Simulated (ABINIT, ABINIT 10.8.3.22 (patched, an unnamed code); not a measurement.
# AlN (P6_3mc): G0W0 on several meshes in ABINIT

Aim: the GW shift of AlN (P6_3mc) against the k mesh.

Method: LDA and many-body steps on it, plane waves, in ABINIT 10.8.3.22 (patched build).

The database entry behind the starting cell differs from later determinations by our own check (inner coordinate u about 0.002 short), so it need not match the best structure at ambient conditions.

### 1. Starting point

Symmetry: P6_3mc, No. 186, hexagonal system. Conventional cell: a = 3.113 Å, b = 3.113 Å, c = 4.981 Å, α = 90.00°, β = 90.00°, γ = 120.00°. Al has 4 N at 1.89 Å nearest. Nearest to N lie 4 Al at 1.89 Å. Farther neighbours and most contacts between anions are not listed.

The cell and positions come from the Crystallography Open Database and are kept as given unless a step says otherwise.

### 2. Empty states on the mesh, 3×3×2 mesh, 144 bands

This step: ABINIT 10.8.3.22 (patched build); DFT, LDA, plane waves, norm-conserving pseudopotentials.

The sums over transitions need many empty states on a uniform mesh; this step solves for them.

run.abi reads:

```
acell 3*1.0 Angstrom
rprim 
  3.113000000011 -0.000000000003 0.000000000000
  -1.556500000003 2.695937081992 0.000000000000
  0.000000000000 0.000000000000 4.981000000000
ntypat 2
znucl 13 7
natom 4
typat 1 1 2 2
xred 
  0.333333333333 0.666666666667 0.000000000000
  0.666666666667 0.333333333333 0.500000000000
  0.333333333333 0.666666666667 0.380000000000
  0.666666666667 0.333333333333 0.880000000000
pp_dirpath "pseudos"
pseudos "Al.upf, N.upf"
ecut 36
ngkpt 3 3 2
nshiftk 1
shiftk 0 0 0
kptopt 1
chksymbreak 0
iscf -2
irdden 1
istwfk *1
nband 144
nbdbuf 12
tolwfr 1e-09
nstep 60
prtvol 0
indata_prefix "in"
outdata_prefix "out"
tmpdata_prefix "tmp"
```

Run with:

```bash
> abinit run.abi > log
```

Numbers of over 12 decimals in the logs are rounded to 6 here.

Output:

```text
.Version 10.8.3.22 of ABINIT. v10.8.2 released Aug 2026.

 Symmetries : space group P6_3 m c (#186); Bravais hP (primitive hexag.)
[... echo of the input left out ...]
== DATASET  1 ==================================================================
-   mpi_nproc: 1, omp_nthreads: -1 (-1 if OMP is not activated)

--- !DatasetInfo
iteration_state: {dtset: 1, }
dimensions: {natom: 4, nkpt: 6, mband: 144, nsppol: 1, nspinor: 1, nspden: 1, mpw: 2934, }
cutoff_energies: {ecut:  36.0, pawecutdg:  -1.0, }
[...]
4.04115    4.05507    4.07066    4.07066    4.18779    4.18779    4.21880    4.24943
   4.31002    4.31803    4.31803    4.52845    4.52885    4.53282    4.61939    4.63761
 prteigrs : prtvol=0 or 1, do not print more k-points.

== END DATASET(S) ==============================================================
================================================================================

 -outvars: echo values of variables after computation  --------
            nband         144
             nkpt           6
          spgroup         186
 [... the other variables as echoed above ...]

 Calculation completed.
```

Elapsed: 62 s, on 1 MPI rank of Arm Neoverse V2, shared host; peak memory 0.1 GiB.

Numbers from this step:

* gap: 4.255 eV
* k of the valence top: 0, 0, 0
* k of the conduction bottom: 0, 0, 0
* least direct gap: 4.255 eV
* k points computed: 6
* lowest point of the top converged band, above the valence top: 105.1091 eV

On this mesh the gap is 4.255 eV.

The density comes from a self-consistent run that is not shown.

### 3. Screening, 3×3×2 mesh, 58 bands, screening to 141.5 eV

The RPA dielectric matrix is built and inverted for each q.

This step: RPA screening on LDA, plane waves, norm-conserving pseudopotentials.

Edit run.abi of step 2 so:

```diff
@@ -22,10 +22,11 @@
 chksymbreak 0
-iscf -2
-irdden 1
 istwfk *1
-nband 144
-nbdbuf 12
-tolwfr 1e-09
-nstep 60
-prtvol 0
+occopt 1
+irdwfk 1
+optdriver 3
+nband 58
+ecuteps 5.2
+inclvkb 2
+awtr 1
+symchi 1
 indata_prefix "in"
```

Run with:

```bash
> abinit run.abi > log
```

Output:

```text
.Version 10.8.3.22 of ABINIT. v10.8.2 released Aug 2026.

 Symmetries : space group P6_3 m c (#186); Bravais hP (primitive hexag.)
[... echo of the input left out ...]
== DATASET  1 ==================================================================
-   mpi_nproc: 1, omp_nthreads: -1 (-1 if OMP is not activated)

--- !DatasetInfo
iteration_state: {dtset: 1, }
dimensions: {natom: 4, nkpt: 6, mband: 58, nsppol: 1, nspinor: 1, nspden: 1, mpw: 2934, }
cutoff_energies: {ecut:  36.0, pawecutdg:  -1.0, }
electrons: {nelect:   1.60000000E+01, charge:   0.00000000E+00, occopt:   1.00000000E+00, tsmear:   1.00000000E-02, }

 SCREENING: Calculation of the susceptibility and dielectric matrices

 Based on a program developped by R.W. Godby, V. Olevano, G. Onida, and L. Reining.
 Incorporated in ABINIT by V. Olevano, G.-M. Rignanese, and M. Torrent.
.Using double precision arithmetic ; gwpc =  8

[... cell and pseudopotentials left out ...]
--------------------------------------------------------------------------------

 ==== K-mesh for the wavefunctions ====
 Number of points in the irreducible wedge :     6
[... list of points left out ...]
 Together with 12 symmetry operations and time-reversal symmetry
 yields    18 points in the full Brillouin Zone.

 ==== Q-mesh for the screening function ====
 Number of points in the irreducible wedge :     6
[... list of points left out ...]
 Together with 12 symmetry operations and time-reversal symmetry
 yields    18 points in the full Brillouin Zone.

 setmesh: FFT mesh size selected  =    20x   20x   36
          total number of points  =        14400

 vcoul_init : cutoff-mode = AUXILIARY_FUNCTION
 q-points for optical limit:   1
     1)      0.000010    0.000020    0.000030

- screening: taking advantage of time-reversal symmetry
- Maximum band index for partially occupied states nbvw = 8
- Remaining bands to be divided among processors   nbcw = 50
- Number of bands treated by each node ~50

 Number of electrons calculated from density =   16.0000; Expected =   16.0000
 average of density, n =  0.056718
 r_s =    1.6146
 omega_plasma =   22.9728 [eV]

 calculating chi0 at frequencies [eV] :
  1    0.000000E+00    0.000000E+00
  2    0.000000E+00    2.297283E+01

--------------------------------------------------------------------------------
  q-point number  1        q = ( 0.000000, 0.000000, 0.000000) [r.l.u.]
--------------------------------------------------------------------------------
[... chi0 elements left out ...]
 For q-point:  0.000010 0.000020 0.000030
  dielectric constant =   5.0476
  dielectric constant without local fields =   5.5210

  Average fulfillment of the sum rule on Im[epsilon] for q-point    1 :     64.61  [%]
[... wings left out ...]
  q-point number  2        q = ( 0.333333, 0.000000, 0.000000) [r.l.u.]
--------------------------------------------------------------------------------
[... chi0 elements left out ...]
  Average fulfillment of the sum rule on Im[epsilon] for q-point    2 :     72.34  [%]

 [... 4 further q-points ...]
```

The job ended after 8.5 s (1 MPI rank; peak memory 0.15 GiB).

Numbers from this step:

| Item | Value |
| --- | --- |
| ε∞ with local fields, on this mesh, along the program's q direction | 5.048 |
| the same without local fields | 5.521 |
| plasma frequency | 22.97 eV |
| plane waves in the screening matrix | 147 |

Local fields lower ε∞ by 9 %. On a Γ-centred mesh this coarse the value itself is usually too large, while a short band sum pulls it down.

### 4. 3×3×2

The self-energy is evaluated for the states that the input lists, and the levels follow from it, in one-shot runs by the linearised quasiparticle equation.

This step: G0W0 on LDA, plane waves, norm-conserving pseudopotentials.

Edit run.abi of step 3 so:

```diff
@@ -25,8 +25,15 @@
 irdwfk 1
-optdriver 3
+optdriver 4
 nband 58
+gwcalctyp 0
+ecutsigx 36
+symsigma 1
+nkptgw 1
+kptgw 
+  0.0000000000 0.0000000000 0.0000000000
+bdgw 
+  6 10
 ecuteps 5.2
-inclvkb 2
-awtr 1
-symchi 1
+irdscr 1
+ppmodel 1
 indata_prefix "in"
```

Run with:

```bash
> abinit run.abi > log
```

Output:

```text
.Version 10.8.3.22 of ABINIT. v10.8.2 released Aug 2026.

 Symmetries : space group P6_3 m c (#186); Bravais hP (primitive hexag.)
[... echo of the input left out ...]
== DATASET  1 ==================================================================
-   mpi_nproc: 1, omp_nthreads: -1 (-1 if OMP is not activated)

--- !DatasetInfo
iteration_state: {dtset: 1, }
dimensions: {natom: 4, nkpt: 6, mband: 58, nsppol: 1, nspinor: 1, nspden: 1, mpw: 2934, }
cutoff_energies: {ecut:  36.0, pawecutdg:  -1.0, }
electrons: {nelect:   1.60000000E+01, charge:   0.00000000E+00, occopt:   1.00000000E+00, tsmear:   1.00000000E-02, }

 SIGMA: Calculation of the GW corrections

 Based on a program developped by R.W. Godby, V. Olevano, G. Onida, and L. Reining.
 Incorporated in ABINIT by V. Olevano, G.-M. Rignanese, and M. Torrent.
.Using double precision arithmetic ; gwpc =  8

[... cell and pseudopotentials left out ...]
--------------------------------------------------------------------------------

 ==== K-mesh for the wavefunctions ====
 Number of points in the irreducible wedge :     6
[... list of points left out ...]
 Together with 12 symmetry operations and time-reversal symmetry
 yields    18 points in the full Brillouin Zone.

 ==== Q-mesh for screening function ====
 Number of points in the irreducible wedge :     6
[... list of points left out ...]
 Together with 12 symmetry operations and time-reversal symmetry
 yields    18 points in the full Brillouin Zone.

 vcoul_init : cutoff-mode = AUXILIARY_FUNCTION
 q-points for optical limit:   1
     1)      0.000010    0.000020    0.000030
 setmesh: FFT mesh size selected  =    27x   27x   54
          total number of points  =        39366

 Number of electrons calculated from density =   16.0000; Expected =   16.0000
 average of density, n =  0.056718
 r_s =    1.6146
 omega_plasma =   22.9728 [eV]

 === KS Band Gaps ===
  >>>> For spin  1
   Minimum direct gap =   4.2550 [eV], located at k-point      :   0.0000  0.0000  0.0000
   Fundamental gap    =   4.2550 [eV], Top of valence bands at :   0.0000  0.0000  0.0000
                                       Bottom of conduction at :   0.0000  0.0000  0.0000
 SIGMA fundamental parameters:
 PLASMON POLE MODEL  1
 number of plane-waves for SigmaX                 2863
 number of plane-waves for SigmaC and W            147
 number of plane-waves for wavefunctions          2863
 number of bands                                    58
 number of independent spin polarizations            1
 number of spinorial components                      1
 number of k-points in IBZ                           6
 number of q-points in IBZ                           6
 number of symmetry operations                      12
 number of k-points in BZ                           18
 number of q-points in BZ                           18
 number of frequencies for dSigma/dE                 9
 frequency step for dSigma/dE [eV]                0.25
 number of omega for Sigma on real axis              0
 max omega for Sigma on real axis  [eV]           0.00
 zcut for avoiding poles [eV]                     0.10

 EPSILON^-1 parameters (SCR file):
 dimension of the eps^-1 matrix on file            147
 dimension of the eps^-1 matrix used               147
 number of plane-waves for wavefunctions          2863
 number of bands                                    58
 number of q-points in IBZ                           6
 number of frequencies                               2
 number of real frequencies                          1
 number of imag frequencies                          1

 matrix elements of self-energy operator (all in [eV])

 Perturbative Calculation

--- !SelfEnergy_ee
iteration_state: {dtset: 1, }
kpoint     : [   0.000,    0.000,    0.000, ]
spin       : 1
KS_gap     :    4.255
QP_gap     :    5.594
Delta_QP_KS:    1.339
data: !SigmaeeData |
     Band     E0 <VxcDFT>   SigX SigC(E0)      Z dSigC/dE  Sig(E)    E-E0       E
        6   5.481 -16.826 -20.889   3.626   0.791  -0.264 -17.172  -0.346   5.135
        7   5.481 -16.826 -20.889   3.626   0.791  -0.264 -17.172  -0.346   5.135
        8   5.659 -16.916 -20.711   3.452   0.793  -0.261 -17.188  -0.272   5.387
        9   9.914 -12.734  -7.790  -3.639   0.818  -0.223 -11.667   1.067  10.981
       10  12.222 -11.070  -5.601  -4.100   0.827  -0.210  -9.939   1.131  13.353

== END DATASET(S) ==============================================================
================================================================================

 -outvars: echo values of variables after computation  --------
           etotal      0.0000000000E+00
            nband          58
             nkpt           6
          spgroup         186
 [... the other variables as echoed above ...]

 Calculation completed.
```

The job ended after 3.3 s (1 MPI rank; peak memory 0.16 GiB).

Numbers from this step:

| Property | Result |
| --- | --- |
| G0W0 gap on the points computed | 5.594 eV |
| starting gap on the mesh | 4.255 eV |
| k of the valence top | 0, 0, 0 |
| k of the conduction bottom | 0, 0, 0 |
| Z at the valence top | 0.793 |
| Z at the conduction bottom | 0.818 |
| least direct G0W0 gap on the computed points | 5.594 eV |

The gap on the mesh goes from 4.26 eV to 5.59 eV, a correction of +1.34 eV.

### 5. Empty states on the mesh, 6×6×4 mesh, 62 bands

This step: DFT, LDA, plane waves, norm-conserving pseudopotentials.

Edit run.abi of step 4 so:

```diff
@@ -17,3 +17,3 @@
 ecut 36
-ngkpt 3 3 2
+ngkpt 6 6 4
 nshiftk 1
@@ -22,18 +22,10 @@
 chksymbreak 0
+iscf -2
+irdden 1
 istwfk *1
-occopt 1
-irdwfk 1
-optdriver 4
-nband 58
-gwcalctyp 0
-ecutsigx 36
-symsigma 1
-nkptgw 1
-kptgw 
-  0.0000000000 0.0000000000 0.0000000000
-bdgw 
-  6 10
-ecuteps 5.2
-irdscr 1
-ppmodel 1
+nband 62
+nbdbuf 4
+tolwfr 1e-09
+nstep 60
+prtvol 0
 indata_prefix "in"
```

Run with:

```bash
> abinit run.abi > log
```

Output:

```text
.Version 10.8.3.22 of ABINIT. v10.8.2 released Aug 2026.

 Symmetries : space group P6_3 m c (#186); Bravais hP (primitive hexag.)
[... echo of the input left out ...]
== DATASET  1 ==================================================================
-   mpi_nproc: 1, omp_nthreads: -1 (-1 if OMP is not activated)

--- !DatasetInfo
iteration_state: {dtset: 1, }
dimensions: {natom: 4, nkpt: 21, mband: 62, nsppol: 1, nspinor: 1, nspden: 1, mpw: 2934, }
cutoff_energies: {ecut:  36.0, pawecutdg:  -1.0, }
[...]
1.66942    1.76957    1.84440    1.84440    1.93678    1.93678    2.01857    2.12135
   2.15116    2.18209    2.18209    2.22896    2.26812    2.26812    2.28534    2.28534
   2.29971    2.29971    2.37043    2.43081    2.47856    2.49550
 prteigrs : prtvol=0 or 1, do not print more k-points.

== END DATASET(S) ==============================================================
================================================================================

 -outvars: echo values of variables after computation  --------
            nband          62
             nkpt          21
          spgroup         186
 [... the other variables as echoed above ...]

 Calculation completed.
```

Elapsed: 66 s, on 1 MPI rank; peak memory 0.11 GiB.

Numbers from this step:

* gap: 4.255 eV
* k of the valence top: 0, 0, 0
* k of the conduction bottom: 0, 0, 0
* least direct gap: 4.255 eV
* k points computed: 21
* lowest point of the top converged band, above the valence top: 53.3648 eV

On this mesh the gap is 4.255 eV.

(Part 1 of 2 ends here.)

[Paths, hosts, dates, memory and timing lines, banners, echoed tables and standing remarks are left out of the program output.]

[Logs are printed without paths, hosts, clocks, repeated set-up lines and the standing remarks that a program may print on its own settings, such as how far it seeks lower states.]

[Runs of the session that timed out or met a known fault of the program may be left out.]

[Hosts, paths, dates, database ids (printed as entryN), source tags and the programs' standing remarks are cut or masked in the printed files.]

[G0W0 gaps are taken among the corrected bands and points alone; a level outside them can change the order at an edge.]

[Where the unnamed code stands beside ABINIT at settings called matched, ABINIT's density can come from a denser mesh and the files from another edition; pairs whose starting gaps differed by over 0.03 eV were left out, so agreement reads better than it is.]
